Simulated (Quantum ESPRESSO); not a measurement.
**NiPSe3: parallel and opposed starts**

Wanted: the moments of NiPSe3 and the energy of each order that was tried.

Calculated with Quantum ESPRESSO 7.5; PBEsol; plane waves with GBRV 1.5 PBEsol potentials, no spin-orbit coupling.

### 1. Set-up

Symmetry: C2/m, No. 12, monoclinic system. Conventional cell: a = 6.160 Å, b = 10.677 Å, c = 6.932 Å, α = 90.00°, β = 107.18°, γ = 90.00°. Nearest to Ni lie 6 Se at 2.50 to 2.51 Å. Nearest to P lie 1 P at 2.24 Å and 3 Se at 2.25 Å. Nearest to Se lie 1 P at 2.25 Å and 2 Ni at 2.50 Å. Se has 1 P at 2.25 Å and 2 Ni at 2.50 to 2.51 Å nearest. Farther neighbours and most contacts between anions are not listed.

The cell comes from Materials Project 2023-11-01, a database of computed structures, and need not be the stable phase.

### 2. Run 1, typed as ferro ++

The signs are those of the starting moments on the seeded atoms, the atoms that are given a moment.

Input file pw.in:

```
&CONTROL
  calculation = 'scf'
  prefix = 'pwscf'
  outdir = './tmp'
  pseudo_dir = './pseudo'
  disk_io = 'nowf'
/
&SYSTEM
  ibrav = 0
  celldm(1) = 8
  nat = 10
  ntyp = 3
  ecutwfc = 40
  ecutrho = 280
  nbnd = 57
  occupations = 'smearing'
  smearing = 'fd'
  degauss = 0.00367493
  nspin = 2
  starting_magnetization(1) = 0.1111
  starting_magnetization(2) = 0
  starting_magnetization(3) = 0
/
&ELECTRONS
  conv_thr = 2d-08
  electron_maxstep = 150
  mixing_beta = 0.3
/
ATOMIC_SPECIES
Ni     58.6934 ni_pbesol_v1.4.uspp.F.UPF
P      30.9738 p_pbesol_v1.5.uspp.F.UPF
Se     78.9710 se_pbesol_v1.uspp.F.UPF
CELL_PARAMETERS alat
   0.7275873130345   -1.2610132980997    0.0000000000000
   0.7275873130345    1.2610132980997    0.0000000000000
  -0.4836572129840    0.0000000000000    1.5644662278394
ATOMIC_POSITIONS crystal
Ni      0.3333510000    0.6666490000    0.0000000000
Ni      0.6666490000    0.3333510000    0.0000000000
P       0.9435870000    0.9435870000    0.8307960000
P       0.0564130000    0.0564130000    0.1692040000
Se      0.2815500000    0.2815500000    0.7688510000
Se      0.7184500000    0.7184500000    0.2311490000
Se      0.9227560000    0.5644540000    0.7689520000
Se      0.5644540000    0.9227560000    0.7689520000
Se      0.0772440000    0.4355460000    0.2310480000
Se      0.4355460000    0.0772440000    0.2310480000
K_POINTS automatic
4 4 4 0 0 0
```

Run with:

```console
$ OMP_NUM_THREADS=1 mpirun -n 4 pw.x -nk 4 -in pw.in > pw.out
```

Log:

```text
Program PWSCF v.7.5 starts

     Message from routine setup:
     using ibrav=0 with symmetry is DISCOURAGED, use correct ibrav instead

     K-points division:     npool     =       4
     Subspace diagonalization in iterative solution of the eigenvalue problem:

     G-vector sticks info
     --------------------
     sticks:   dense  smooth     PW     G-vecs:    dense   smooth      PW
     Sum        2603    1503    451               116123    50317    8517

     Using Slab Decomposition

     bravais-lattice index     =            0
     lattice parameter (alat)  =       8.0000  a.u.
     unit-cell volume          =    1469.8429 (a.u.)^3
     number of atoms/cell      =           10
     number of atomic types    =            3
     number of electrons       =        82.00
     number of Kohn-Sham states=           57
     kinetic-energy cutoff     =      40.0000  Ry
     charge density cutoff     =     280.0000  Ry
     scf convergence threshold =      2.0E-08
     mixing beta               =       0.3000
     number of iterations used =            8  plain     mixing
     Exchange-correlation= SLA  PW   PSX  PSC
                           (   1   4  10   8   0   0   0)

     celldm(1)=   8.000000  celldm(2)=   0.000000  celldm(3)=   0.000000
     celldm(4)=   0.000000  celldm(5)=   0.000000  celldm(6)=   0.000000

     crystal axes: (cart. coord. in units of alat)
               a(1) = (   0.727587  -1.261013   0.000000 )
               a(2) = (   0.727587   1.261013   0.000000 )
               a(3) = (  -0.483657   0.000000   1.564466 )

     reciprocal axes: (cart. coord. in units 2 pi/alat)
               b(1) = (  0.687203 -0.396507  0.212450 )
               b(2) = (  0.687203  0.396507  0.212450 )
               b(3) = ( -0.000000  0.000000  0.639196 )

     PseudoPot. # 1 for Ni read from file:
     ni_pbesol_v1.4.uspp.F.UPF
     Pseudo is Ultrasoft + core correction, Zval = 18.0
     Generated by new atomic code, or converted to UPF format
     Using radial grid of  865 points,  6 beta functions with:
                l(1) =   0
                l(2) =   0
                l(3) =   1
                l(4) =   1
                l(5) =   2
                l(6) =   2
     Q(r) pseudized with 10 coefficients,  rinner =    0.980   0.980   0.980
                                                       0.980   0.980

     PseudoPot. # 2 for P  read from file:
     p_pbesol_v1.5.uspp.F.UPF
     Pseudo is Ultrasoft + core correction, Zval =  5.0
     Generated by new atomic code, or converted to UPF format
     Using radial grid of  903 points,  6 beta functions with:
                l(1) =   0
                l(2) =   0
                l(3) =   1
                l(4) =   1
                l(5) =   2
                l(6) =   2
     Q(r) pseudized with  8 coefficients,  rinner =    1.300   1.300   1.300
                                                       1.300   1.300

     PseudoPot. # 3 for Se read from file:
     se_pbesol_v1.uspp.F.UPF
     Pseudo is Ultrasoft + core correction, Zval =  6.0
     Generated by new atomic code, or converted to UPF format
     Using radial grid of  877 points,  6 beta functions with:
                l(1) =   0
                l(2) =   0
                l(3) =   1
                l(4) =   1
                l(5) =   2
                l(6) =   2
     Q(r) pseudized with  8 coefficients,  rinner =    1.300   1.300   1.300
                                                       1.300   1.300

     atomic species   valence    mass     pseudopotential
     Ni               18.00    58.69340     Ni( 1.00)
     P                 5.00    30.97380     P ( 1.00)
     Se                6.00    78.97100     Se( 1.00)

     Starting magnetic structure
     atomic species   magnetization
     Ni              0.111
     P               0.000
     Se              0.000

      4 Sym. Ops., with inversion, found

   Cartesian axes

     site n.     atom                  positions (alat units)
         1        Ni     tau(   1) = (   0.7275873   0.4202932   0.0000000  )
         2        Ni     tau(   2) = (   0.7275873  -0.4202932   0.0000000  )
         3        P      tau(   3) = (   0.9712634   0.0000000   1.2997523  )
         4        P      tau(   4) = (   0.0002540  -0.0000000   0.2647139  )
         5        Se     tau(   5) = (   0.0378441   0.0000000   1.2028414  )
         6        Se     tau(   6) = (   0.9336733   0.0000000   0.3616248  )
         7        Se     tau(   7) = (   0.7101659  -0.4518236   1.2029994  )
         8        Se     tau(   8) = (   0.7101659   0.4518236   1.2029994  )
         9        Se     tau(   9) = (   0.2613515   0.4518236   0.3614668  )
        10        Se     tau(  10) = (   0.2613515  -0.4518236   0.3614668  )

     number of k points=    24  Fermi-Dirac smearing, width (Ry)=  0.0037
                       cart. coord. in units 2pi/alat
        k(    1) = (   0.0000000   0.0000000   0.0000000), wk =   0.0156250
        k(    2) = (   0.0000000   0.0000000   0.1597989), wk =   0.0312500
        k(    3) = (   0.0000000   0.0000000  -0.3195978), wk =   0.0156250
        k(    4) = (   0.1718007   0.0991266   0.0531125), wk =   0.0625000
        k(    5) = (   0.1718007   0.0991266   0.2129114), wk =   0.0625000
        [... 19 further k-points ...]

     Dense  grid:   116123 G-vectors     FFT dimensions: (  64,  64,  72)

     Smooth grid:    50317 G-vectors     FFT dimensions: (  48,  48,  54)

     Check: negative core charge=   -0.000002
     Generating pointlists ...
     new r_m :   0.2437 (alat units)  1.9496 (a.u.) for type    1
     new r_m :   0.2184 (alat units)  1.7471 (a.u.) for type    2
     new r_m :   0.2189 (alat units)  1.7512 (a.u.) for type    3

     Initial potential from superposition of free atoms

     starting charge      77.9993, renormalised to      82.0000
     Starting wfcs are   58 randomized atomic wfcs

     Self-consistent Calculation

     iteration #  1     ecut=    40.00 Ry     beta= 0.30
     Davidson diagonalization with overlap
     ethr =  1.00E-02,  avg # of iterations =  4.7

     total energy              =    -956.72346835 Ry
     estimated scf accuracy    <      50.97534769 Ry

     total magnetization       =     2.62 Bohr mag/cell
     absolute magnetization    =     3.54 Bohr mag/cell

     iteration #  2     ecut=    40.00 Ry     beta= 0.30
     Davidson diagonalization with overlap
     ethr =  1.00E-02,  avg # of iterations =  3.0

     total energy              =    -976.79756927 Ry
     estimated scf accuracy    <      50.13988592 Ry

     total magnetization       =     0.22 Bohr mag/cell
     absolute magnetization    =     0.33 Bohr mag/cell

     iteration #  3     ecut=    40.00 Ry     beta= 0.30
     Davidson diagonalization with overlap
     ethr =  1.00E-02,  avg # of iterations =  2.0

     total energy              =    -975.76320207 Ry
     estimated scf accuracy    <      12.33244640 Ry

     total magnetization       =     0.27 Bohr mag/cell
     absolute magnetization    =     0.32 Bohr mag/cell

     [... further iterations left out ...]

     iteration # 21     ecut=    40.00 Ry     beta= 0.30
     Davidson diagonalization with overlap
     ethr =  3.50E-09,  avg # of iterations =  3.0

     total energy              =    -977.05009450 Ry
     estimated scf accuracy    <       0.00000067 Ry

     total magnetization       =     0.01 Bohr mag/cell
     absolute magnetization    =     0.01 Bohr mag/cell

     iteration # 22     ecut=    40.00 Ry     beta= 0.30
     Davidson diagonalization with overlap
     ethr =  8.22E-10,  avg # of iterations =  2.0

     total energy              =    -977.05009694 Ry
     estimated scf accuracy    <       0.00000090 Ry

     total magnetization       =     0.00 Bohr mag/cell
     absolute magnetization    =     0.01 Bohr mag/cell

     iteration # 23     ecut=    40.00 Ry     beta= 0.30
     Davidson diagonalization with overlap
     ethr =  8.22E-10,  avg # of iterations =  2.0

     total energy              =    -977.05009817 Ry
     estimated scf accuracy    <       0.00000014 Ry

     total magnetization       =     0.01 Bohr mag/cell
     absolute magnetization    =     0.01 Bohr mag/cell

     iteration # 24     ecut=    40.00 Ry     beta= 0.30
     Davidson diagonalization with overlap
     ethr =  1.65E-10,  avg # of iterations =  3.9

     Magnetic moment per site  (integrated on atomic sphere of radius R)
     atom   1 (R=0.244)  charge= 16.6316  magn=  0.0019
     atom   2 (R=0.244)  charge= 16.6316  magn=  0.0019
     atom   3 (R=0.218)  charge=  2.5263  magn= -0.0000
     atom   4 (R=0.218)  charge=  2.5263  magn= -0.0000
     atom   5 (R=0.219)  charge=  2.9664  magn=  0.0001
     atom   6 (R=0.219)  charge=  2.9664  magn=  0.0001
     atom   7 (R=0.219)  charge=  2.9664  magn=  0.0001
     atom   8 (R=0.219)  charge=  2.9664  magn=  0.0001
     atom   9 (R=0.219)  charge=  2.9664  magn=  0.0001
     atom  10 (R=0.219)  charge=  2.9664  magn=  0.0001

     End of self-consistent calculation

     [... lines left out ...]
     the Fermi energy is     7.0774 ev

!    total energy              =    -977.05009988 Ry
     estimated scf accuracy    <       0.00000002 Ry
     smearing contrib. (-TS)   =      -0.00368972 Ry
     internal energy E=F+TS    =    -977.04641016 Ry

     The total energy is F=E-TS. E is the sum of the following terms:
     one-electron contribution =    -804.59083711 Ry
     hartree contribution      =     434.69170258 Ry
     xc contribution           =    -258.44568859 Ry
     ewald contribution        =    -348.70158704 Ry

     total magnetization       =     0.01 Bohr mag/cell
     absolute magnetization    =     0.01 Bohr mag/cell

     convergence has been achieved in  24 iterations

=------------------------------------------------------------------------------=
   JOB DONE.
=------------------------------------------------------------------------------=
```

Wall time 4.7 min (4 MPI ranks of Arm Neoverse V1, shared host); peak memory 1.1 GiB.

Spin moment in the atom's sphere by atom:

| atom | spin moment in the atom's sphere (μB) |
| --- | --- |
| Ni1 | 0.0019 |
| Ni2 | 0.0019 |
| P3 | 0.0000 |
| P4 | 0.0000 |
| Se5 | 0.0001 |
| Se6 | 0.0001 |
| Se7 | 0.0001 |
| Se8 | 0.0001 |
| Se9 | 0.0001 |
| Se10 | 0.0001 |

This step gave:

| Property | Result |
| --- | --- |
| smearing term TS | 0.05020 eV |
| magnetization | 0.005 μB |
| absolute magnetization | 0.006 μB |
| final state | non-magnetic |

### 3. Run 2 (antiferro +−)

pw.in, as its differences from that of step 2:

```diff
@@ -11,6 +11,6 @@
   nat = 10
-  ntyp = 3
+  ntyp = 4
   ecutwfc = 40
   ecutrho = 280
-  nbnd = 57
+  nbnd = 55
   occupations = 'smearing'
@@ -20,4 +20,5 @@
   starting_magnetization(1) = 0.1111
-  starting_magnetization(2) = 0
+  starting_magnetization(2) = -0.1111
   starting_magnetization(3) = 0
+  starting_magnetization(4) = 0
 /
@@ -29,3 +30,4 @@
 ATOMIC_SPECIES
-Ni     58.6934 ni_pbesol_v1.4.uspp.F.UPF
+Ni1    58.6934 ni_pbesol_v1.4.uspp.F.UPF
+Ni2    58.6934 ni_pbesol_v1.4.uspp.F.UPF
 P      30.9738 p_pbesol_v1.5.uspp.F.UPF
@@ -37,4 +39,4 @@
 ATOMIC_POSITIONS crystal
-Ni      0.3333510000    0.6666490000    0.0000000000
-Ni      0.6666490000    0.3333510000    0.0000000000
+Ni1     0.3333510000    0.6666490000    0.0000000000
+Ni2     0.6666490000    0.3333510000    0.0000000000
 P       0.9435870000    0.9435870000    0.8307960000
```

Log:

```text
[banner, memory and clock lines left out]
Program PWSCF v.7.5 starts

     Message from routine setup:
     using ibrav=0 with symmetry is DISCOURAGED, use correct ibrav instead

     bravais-lattice index     =            0
     lattice parameter (alat)  =       8.0000  a.u.
     unit-cell volume          =    1469.8429 (a.u.)^3
     number of atoms/cell      =           10
     number of atomic types    =            4
     number of electrons       =        82.00
     number of Kohn-Sham states=           55
     kinetic-energy cutoff     =      40.0000  Ry
     charge density cutoff     =     280.0000  Ry
     scf convergence threshold =      2.0E-08
     mixing beta               =       0.3000
     number of iterations used =            8  plain     mixing
     Exchange-correlation= SLA  PW   PSX  PSC
                           (   1   4  10   8   0   0   0)

     celldm(1)=   8.000000  celldm(2)=   0.000000  celldm(3)=   0.000000
     celldm(4)=   0.000000  celldm(5)=   0.000000  celldm(6)=   0.000000

     crystal axes: (cart. coord. in units of alat)
               a(1) = (   0.727587  -1.261013   0.000000 )
               a(2) = (   0.727587   1.261013   0.000000 )
               a(3) = (  -0.483657   0.000000   1.564466 )

     reciprocal axes: (cart. coord. in units 2 pi/alat)
               b(1) = (  0.687203 -0.396507  0.212450 )
               b(2) = (  0.687203  0.396507  0.212450 )
               b(3) = ( -0.000000  0.000000  0.639196 )

     PseudoPot. # 1 for Ni read from file:
     ni_pbesol_v1.4.uspp.F.UPF
     Pseudo is Ultrasoft + core correction, Zval = 18.0

     PseudoPot. # 2 for Ni read from file:
     ni_pbesol_v1.4.uspp.F.UPF
     Pseudo is Ultrasoft + core correction, Zval = 18.0

     PseudoPot. # 3 for P  read from file:
     p_pbesol_v1.5.uspp.F.UPF
     Pseudo is Ultrasoft + core correction, Zval =  5.0

     PseudoPot. # 4 for Se read from file:
     se_pbesol_v1.uspp.F.UPF
     Pseudo is Ultrasoft + core correction, Zval =  6.0

     atomic species   valence    mass     pseudopotential
     Ni1              18.00    58.69340     Ni( 1.00)
     Ni2              18.00    58.69340     Ni( 1.00)
     P                 5.00    30.97380     P ( 1.00)
     Se                6.00    78.97100     Se( 1.00)

     Starting magnetic structure
     atomic species   magnetization
     Ni1             0.111
     Ni2            -0.111
     P               0.000
     Se              0.000

      2 Sym. Ops. (no inversion) found

   Cartesian axes

     site n.     atom                  positions (alat units)
         1        Ni1    tau(   1) = (   0.7275873   0.4202932   0.0000000  )
         2        Ni2    tau(   2) = (   0.7275873  -0.4202932   0.0000000  )
         3        P      tau(   3) = (   0.9712634   0.0000000   1.2997523  )
         4        P      tau(   4) = (   0.0002540  -0.0000000   0.2647139  )
         5        Se     tau(   5) = (   0.0378441   0.0000000   1.2028414  )
         6        Se     tau(   6) = (   0.9336733   0.0000000   0.3616248  )
         7        Se     tau(   7) = (   0.7101659  -0.4518236   1.2029994  )
         8        Se     tau(   8) = (   0.7101659   0.4518236   1.2029994  )
         9        Se     tau(   9) = (   0.2613515   0.4518236   0.3614668  )
        10        Se     tau(  10) = (   0.2613515  -0.4518236   0.3614668  )

     number of k points=    24  Fermi-Dirac smearing, width (Ry)=  0.0037
                       cart. coord. in units 2pi/alat
        k(    1) = (   0.0000000   0.0000000   0.0000000), wk =   0.0156250
        k(    2) = (   0.0000000   0.0000000   0.1597989), wk =   0.0312500
        k(    3) = (   0.0000000   0.0000000  -0.3195978), wk =   0.0156250
        k(    4) = (   0.1718007   0.0991266   0.0531125), wk =   0.0625000
        k(    5) = (   0.1718007   0.0991266   0.2129114), wk =   0.0625000
        [... 19 further k-points ...]

     Dense  grid:   116123 G-vectors     FFT dimensions: (  64,  64,  72)

     Smooth grid:    50317 G-vectors     FFT dimensions: (  48,  48,  54)

     Check: negative core charge=   -0.000002
     Generating pointlists ...
     new r_m :   0.2437 (alat units)  1.9496 (a.u.) for type    1
     new r_m :   0.2437 (alat units)  1.9496 (a.u.) for type    2
     new r_m :   0.2184 (alat units)  1.7471 (a.u.) for type    3
     new r_m :   0.2189 (alat units)  1.7512 (a.u.) for type    4

     Initial potential from superposition of free atoms

     starting charge      77.9993, renormalised to      82.0000
     Starting wfcs are   58 randomized atomic wfcs

     Self-consistent Calculation

     iteration #  1     ecut=    40.00 Ry     beta= 0.30
     Davidson diagonalization with overlap
     ethr =  1.00E-02,  avg # of iterations =  3.7

     total energy              =    -956.83466677 Ry
     estimated scf accuracy    <      50.69972799 Ry

     total magnetization       =    -0.01 Bohr mag/cell
     absolute magnetization    =     3.32 Bohr mag/cell

     iteration #  2     ecut=    40.00 Ry     beta= 0.30
     Davidson diagonalization with overlap
     ethr =  1.00E-02,  avg # of iterations =  3.0

     total energy              =    -976.80822374 Ry
     estimated scf accuracy    <      49.87745788 Ry

     total magnetization       =    -0.00 Bohr mag/cell
     absolute magnetization    =     0.30 Bohr mag/cell

     [... further iterations left out ...]

     iteration # 18     ecut=    40.00 Ry     beta= 0.30
     Davidson diagonalization with overlap
     ethr =  1.03E-09,  avg # of iterations =  4.0

     total energy              =    -977.05549412 Ry
     estimated scf accuracy    <       0.00000011 Ry

     total magnetization       =    -0.00 Bohr mag/cell
     absolute magnetization    =     2.38 Bohr mag/cell

     iteration # 19     ecut=    40.00 Ry     beta= 0.30
     Davidson diagonalization with overlap
     ethr =  1.36E-10,  avg # of iterations =  3.4

     Magnetic moment per site  (integrated on atomic sphere of radius R)
     atom   1 (R=0.244)  charge= 16.6111  magn=  0.8314
     atom   2 (R=0.244)  charge= 16.6112  magn= -0.8314
     atom   3 (R=0.218)  charge=  2.5237  magn=  0.0000
     atom   4 (R=0.218)  charge=  2.5237  magn=  0.0000
     atom   5 (R=0.219)  charge=  2.9723  magn= -0.0000
     atom   6 (R=0.219)  charge=  2.9723  magn= -0.0000
     atom   7 (R=0.219)  charge=  2.9720  magn=  0.0007
     atom   8 (R=0.219)  charge=  2.9720  magn= -0.0007
     atom   9 (R=0.219)  charge=  2.9720  magn= -0.0007
     atom  10 (R=0.219)  charge=  2.9720  magn=  0.0007

     End of self-consistent calculation

     [... lines left out ...]
     the Fermi energy is     7.0463 ev

!    total energy              =    -977.05549446 Ry
     estimated scf accuracy    <       0.00000001 Ry
     smearing contrib. (-TS)   =      -0.00118910 Ry
     internal energy E=F+TS    =    -977.05430536 Ry

     The total energy is F=E-TS. E is the sum of the following terms:
     one-electron contribution =    -804.13263345 Ry
     hartree contribution      =     434.27633162 Ry
     xc contribution           =    -258.49641648 Ry
     ewald contribution        =    -348.70158704 Ry

     total magnetization       =     0.00 Bohr mag/cell
     absolute magnetization    =     2.38 Bohr mag/cell

     convergence has been achieved in  19 iterations
```

It took 3.7 min on 4 MPI ranks; peak memory 1.2 GiB.

Spin moment in the atom's sphere by atom:

```
atom  spin moment in the atom's sphere (μB)
 Ni1                                  0.831
 Ni2                                 -0.831
  P3                                  0.000
  P4                                  0.000
 Se5                                  0.000
 Se6                                  0.000
 Se7                                  0.001
 Se8                                 -0.001
 Se9                                 -0.001
Se10                                  0.001
```

Read from the output:

* smearing term TS: 0.01618 eV
* magnetization: 0 μB
* absolute magnetization: 2.376 μB
* final state: antiferromagnetic

[end of part 1 of 2]

[Logs and program files are shortened in this print: banners, set-up blocks, solver, clock and traceback lines can be left out without a mark of their own.]

[Logs are printed without paths, hosts, clocks, repeated set-up lines and the standing remarks that a program may print on its own settings, such as how far it seeks lower states.]

[Hosts, paths, dates, database ids (printed as entryN), source tags and the programs' standing remarks are cut or masked in the printed files.]

[Where a cell is said to come from a database of computed structures, the database is the Materials Project.]
